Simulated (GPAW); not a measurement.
# TaSe2 (R3m): the Se K absorption edge

How does the Se K edge of TaSe2 (R3m) move when the bonds are compressed or stretched?

Main program and level: GPAW 26.7.0; X-ray absorption from dipole matrix elements to empty bands, plane-wave PAW LDA, without spin-orbit coupling.

## Step 1: Set-up

The structure is trigonal, space group R3m (No. 160). Conventional cell: a = 3.472 Å, b = 3.472 Å, c = 20.218 Å, α = 90.00°, β = 90.00°, γ = 120.00°. Ta has 6 Se at 2.60 to 2.61 Å nearest. Nearest to Se lie 3 Ta at 2.61 Å. Se has 3 Ta at 2.60 Å nearest. Farther neighbours and most contacts between anions are not listed.

## Step 2: The field without a hole

A plain self-consistent run shows whether there is a gap, which decides the set-up of the core-hole run.

Contents of scf.py:

```python
import numpy as np
from ase import Atoms
from ase.parallel import parprint, paropen
from gpaw import GPAW, PW, FermiDirac, Mixer, MixerDif, setup_paths
from gpaw.test import gen
setup_paths.insert(0, '.')
gen('Se', name='nch1s', xcname='LDA', corehole=(1, 0, 0), write_xml=True)
from gpaw.mpi import world
world.barrier()

atoms = Atoms('TaSe2',
    cell=[[1.73590406, 1.00222468, 6.73926787],
     [-1.73590406, 1.00222468, 6.73926787],
     [0, -2.00444936, 6.73926787]],
    scaled_positions=[[0.99993793, 0.99993793, 0.99993793],
     [0.58417106, 0.58417106, 0.58417106],
     [0.74889101, 0.74889101, 0.74889101]],
    pbc=True)
atoms.calc = calc = GPAW(legacy_gpaw=True, mode=PW(430), xc='LDA', setups={1: 'nch1s'},
    kpts={'size': (8, 8, 8), 'gamma': True}, occupations=FermiDirac(0.05),
    charge=0, mixer=Mixer(0.1, 5, 50), maxiter=150,
    convergence={'density': 0.0001}, txt='scf.txt')
energy = atoms.get_potential_energy() + calc.get_reference_energy()
ef = calc.get_fermi_level()
out = dict(energy=energy, fermi=ef, forces=atoms.get_forces().tolist())
parprint(f'all-electron energy {energy:.4f} eV, Fermi level {ef:.4f} eV')
ev = np.array([[calc.get_eigenvalues(k, s) for k in range(len(calc.get_ibz_k_points()))] for s in range(calc.get_number_of_spins())])
out['homo'], out['lumo'], out['counts'] = ev[ev < ef].max(), ev[ev > ef].min(), sorted(set((ev < ef).sum((0, 2)).tolist()))
out['filled'] = (ev[:, 0] < ef).sum(1).tolist()
import json
with paropen('out.json', 'w') as f:
    json.dump(out, f)
```

Command:

```
> OMP_NUM_THREADS=1 mpirun -n 2 gpaw python scf.py
```

Numbers of over 12 decimals in the logs are rounded to 6 here.

The log of the run:

```text
Input parameters:
  convergence: {density: 0.0001}
  kpts: {gamma: True,
         size: (8, 8, 8)}
  maxiter: 150
  mixer: {backend: pulay,
          beta: 0.1,
          method: separate,
          nmaxold: 5,
          weight: 50}
  mode: {ecut: 430.0,
         name: pw}
  occupations: {fixmagmom: False,
                name: fermi-dirac,
                width: 0.05}
  setups: {1: nch1s}

Initialize ...

[... PAW data sets ...]

Reference energy: -555956.666857  # eV

Spin-paired calculation

[... convergence settings ...]
Symmetries present (total): 2
  [... symmetry matrices ...]

512 k-points: 8 x 8 x 8 Monkhorst-Pack grid + [1/16,1/16,1/16]
150 k-points in the irreducible part of the Brillouin zone
       k-points in crystal coordinates                weights
   0:     0.00000000    0.00000000    0.00000000          1/512
   1:     0.00000000    0.00000000    0.12500000          2/512
   2:     0.00000000    0.00000000    0.25000000          2/512
   3:     0.00000000    0.00000000    0.37500000          2/512
   4:     0.00000000    0.00000000    0.50000000          1/512
   5:     0.12500000   -0.12500000    0.00000000          2/512
   6:     0.12500000   -0.12500000    0.12500000          4/512
   7:     0.12500000   -0.12500000    0.25000000          4/512
   8:     0.12500000   -0.12500000    0.37500000          4/512
   9:     0.12500000   -0.12500000    0.50000000          2/512
          ...
 149:     0.50000000    0.50000000    0.50000000          1/512

Wave functions: Plane wave expansion
  Cutoff energy: 430.000 eV
  Number of coefficients (min, max): 1407, 1437
  Pulay-stress correction: 0.000000 eV/Ang^3 (de/decut=0.000000)
  Using FFTW library
  Wavefunction extrapolation:
    Improved wavefunction reuse through dual PAW basis

Occupation numbers: Fermi-Dirac:
  width: 0.0500  # eV

Eigensolver
   Davidson(niter=2)

Densities:
  Coarse grid: 35*35*35 grid
  Fine grid: 70*70*70 grid
  Total Charge: 0.000000

Density mixing:
  Method: separate
  Backend: pulay
  Linear mixing parameter: 0.1
  old densities: 5
  Width of damping distribution: 1.1
  Damping of long wavelength oscillations: 50

[... Hamiltonian set-up ...]
Number of atoms: 3
Number of atomic orbitals: 21
Number of bands in calculation: 19
Number of valence electrons: 25
Bands to converge: occupied

... initialized

Initializing position-dependent things.

Density initialized from atomic densities
Creating initial wave functions:
  19 bands from LCAO basis set

       Ta

       Se

       Se

Atomic positions and initial magnetic moments

Positions:
   0 Ta     0.000000   -0.000000   20.216549    ( 0.0000,  0.0000,  0.0000)
   1 Se    -0.000000    0.000000   11.810656    ( 0.0000,  0.0000,  0.0000)
   2 Se     0.000000    0.000000   15.140931    ( 0.0000,  0.0000,  0.0000)

Unit cell:
           periodic     x           y           z      points  spacing
  1. axis:    yes    1.735904    1.002225    6.739268    35     0.0850
  2. axis:    yes   -1.735904    1.002225    6.739268    35     0.0850
  3. axis:    yes    0.000000   -2.004449    6.739268    35     0.0850

  Lengths:   7.031042   7.031042   7.031042
  Angles:   28.587280  28.587280  28.587280

Effective grid spacing dv^(1/3) = 0.1179

iter:   1   -21.976123
iter:   2   -21.865767   -1.49  -1.23
iter:   3   -21.697465   -1.74  -1.29
iter:   4   -21.663810   -2.32  -1.48
iter:   5   -21.696295   -2.12  -1.68
iter:   6   -21.659131   -2.62  -1.90
iter:   7   -21.658234   -3.63  -2.56
iter:   8   -21.658990c  -3.70  -2.81
iter:   9   -21.658450c  -4.65  -2.57
iter:  10   -21.658090c  -4.49  -2.83
iter:  11   -21.658066c  -5.31  -3.38
iter:  12   -21.658062c  -6.26  -3.46
iter:  13   -21.658057c  -6.26  -3.55
iter:  14   -21.658055c  -6.32  -3.68
iter:  15   -21.658055c  -7.18  -4.00
iter:  16   -21.658056c  -7.37  -4.15c
iter:  17   -21.658056c  -7.77c -4.68c

Converged after 17 iterations.

Dipole moment: (0.000000, 0.000000, 18.945184) |e|*Ang

Energy contributions relative to reference atoms: (reference = -555956.666857)

Kinetic:        +16.590882
Potential:      -18.338001
External:        +0.000000
XC:             -19.543181
Entropy (-ST):   -0.024702
Local:           -0.355405
SIC:             +0.000000
--------------------------
Free energy:    -21.670407
Extrapolated:   -21.658056

Showing only first 2 kpts
 Kpt  Band  Eigenvalues  Occupancy
  0    10      5.22339    2.00000
  0    11      5.70426    1.99968
  0    12      6.52044    0.00103
  0    13      9.26044    0.00000

  1    10      4.88937    2.00000
  1    11      5.77265    1.99876
  1    12      6.49549    0.00170
  1    13      8.77233    0.00000

Fermi level: 6.14194

No gap
No difference between direct/indirect transitions

Forces in eV/Ang:
  0 Ta    0.00000    0.00000   -0.00422
  1 Se    0.00000   -0.00000    0.37672
  2 Se    0.00000   -0.00000   -0.37263
Scalar-relativistic atomic LDA calculation for Se (Selenium, Z=34)
Core hole in 1s state (1s occupation: 2.0)
600 radial gridpoints.
|------------------------------------------------|
|------------------------------------------------|
[... the atom generator's iteration count ...]

Energy contributions:
-------------------------
Kinetic:    +2473.673807
XC:           -84.568572
Potential:  -4815.191637
-------------------------
Total:      -2426.086403

state      eigenvalue         ekin         rmax
-----------------------------------------------
1s^2.0 :  -458.454063   585.610500        0.029
2s^2.0 :   -58.944272   113.958427        0.165
2p^6.0 :   -51.926385   111.024402        0.132
3s^2.0 :    -7.811225    26.858720        0.503
3p^6.0 :    -5.612216    24.321149        0.500
3d^10.0:    -1.962010    19.216000        0.451
4s^2.0 :    -0.642093     3.714776        1.502
4p^4.0 :    -0.244602     2.288913        1.798
-----------------------------------------------
(units: Bohr and Hartree)

Generating PAW setup
Kinetic energy of the core from tauc = 2487.595922
Cutoffs:
rc(s)=1.600
rc(p)=1.900
rc(d)=1.600
rc(vbar)=1.440
rc(comp)=1.600
rc(nct)=1.900

Kinetic energy of the core states: 2457.088603
Charge: 0.0
Core electrons: 28.0
Valence electrons: 6.0
Pseudo-core charge: 1.089569
Shape function alpha=3.906
Pseudo-electron charge 7.390631
state    eigenvalue         norm
--------------------------------
4s(2) :    -0.642093     1.095786
*s    :     0.357907
4p(4) :    -0.244602     1.027373
*p    :     0.755398
*d    :     0.000000
--------------------------------

Diagonalizing with gridspacing h=0.050

state   all-electron     PAW
-------------------------------
4s:      -0.642093    -0.642657
4p:      -0.244602    -0.244988
*d:                    0.040490
*f:                    0.073581
-------------------------------
all-electron energy -555978.3249 eV, Fermi level 6.1419 eV
```

Elapsed: 2.8 min, on 2 MPI ranks of Arm Neoverse V1, shared host; peak memory 0.27 GiB.

The mesh shows no gap, so the system is treated as a metal and the core electron is put at the Fermi level (neutral cell).

## Step 3: Reference energy of the supercell

The photon energy needs a difference of total energies, so the cell and mesh of the coming hole run are first run without a hole.

scf.py: that of step 2 with these lines changed.

```diff
@@ -10,12 +10,18 @@
 
-atoms = Atoms('TaSe2',
-    cell=[[1.73590406, 1.00222468, 6.73926787],
-     [-1.73590406, 1.00222468, 6.73926787],
-     [0, -2.00444936, 6.73926787]],
-    scaled_positions=[[0.99993793, 0.99993793, 0.99993793],
-     [0.58417106, 0.58417106, 0.58417106],
-     [0.74889101, 0.74889101, 0.74889101]],
+atoms = Atoms('Ta3Se6',
+    cell=[[0, 6.01334807, 0],
+     [5.20771219, 3.00667403, 0],
+     [-1.73590406, -1.00222468, -6.73926787]],
+    scaled_positions=[[0, 0.00006207, 0.00018621],
+     [0.33333333, 0.3333954, 0.00018621],
+     [0.66666667, 0.66672874, 0.00018621],
+     [0, 0.41582894, 0.24748682],
+     [0.33333333, 0.74916227, 0.24748682],
+     [0.66666667, 0.08249561, 0.24748682],
+     [0, 0.25110899, 0.75332697],
+     [0.33333333, 0.58444232, 0.75332697],
+     [0.66666667, 0.91777566, 0.75332697]],
     pbc=True)
-atoms.calc = calc = GPAW(legacy_gpaw=True, mode=PW(430), xc='LDA', setups={1: 'nch1s'},
-    kpts={'size': (8, 8, 8), 'gamma': True}, occupations=FermiDirac(0.05),
+atoms.calc = calc = GPAW(legacy_gpaw=True, mode=PW(430), xc='LDA', setups={3: 'nch1s'},
+    kpts={'size': (3, 3, 3), 'gamma': True}, occupations=FermiDirac(0.1),
     charge=0, mixer=Mixer(0.1, 5, 50), maxiter=150,
```

The log of the run:

```text
Input parameters:
  convergence: {density: 0.0001}
  kpts: {gamma: True,
         size: (3, 3, 3)}
  maxiter: 150
  mixer: {backend: pulay,
          beta: 0.1,
          method: separate,
          nmaxold: 5,
          weight: 50}
  mode: {ecut: 430.0,
         name: pw}
  occupations: {fixmagmom: False,
                name: fermi-dirac,
                width: 0.1}
  setups: {3: nch1s}

Initialize ...

[...]
4s(2) :    -0.642093     1.095786
*s    :     0.357907
4p(4) :    -0.244602     1.027373
*p    :     0.755398
*d    :     0.000000
--------------------------------

Diagonalizing with gridspacing h=0.050

state   all-electron     PAW
-------------------------------
4s:      -0.642093    -0.642657
4p:      -0.244602    -0.244988
*d:                    0.040490
*f:                    0.073581
-------------------------------
all-electron energy -1667935.0123 eV, Fermi level 6.1846 eV
[key lines of the parts left out:]
Converged after 17 iterations.
Dipole moment: (0.050880, 0.029377, 0.148778) |e|*Ang
Free energy:    -65.126696
Fermi level: 6.18464
```

The job ended after 46 s (2 MPI ranks; peak memory 0.27 GiB).

Reference energy: -1667935.012 eV with the cores included.

[end of part 1 of 3]

[Banner, clock and machine lines of the logs are left out without a mark of their own.]

[Logs are printed without paths, hosts, clocks, repeated set-up lines and the standing remarks that a program may print on its own settings, such as how far it seeks lower states.]

[Hosts, paths, dates, database ids (printed as entryN), source tags and the programs' standing remarks are cut or masked in the printed files.]

[Lists of maxima count a maximum above −3 eV only where it reaches 4 % of the highest in the window and stands out from its surroundings by 2 % of it (1.5 % where it reaches 55 %); shoulders and weaker maxima are passed over, and of the rest the first, up to two pre-edge ones and the few strongest are named.]
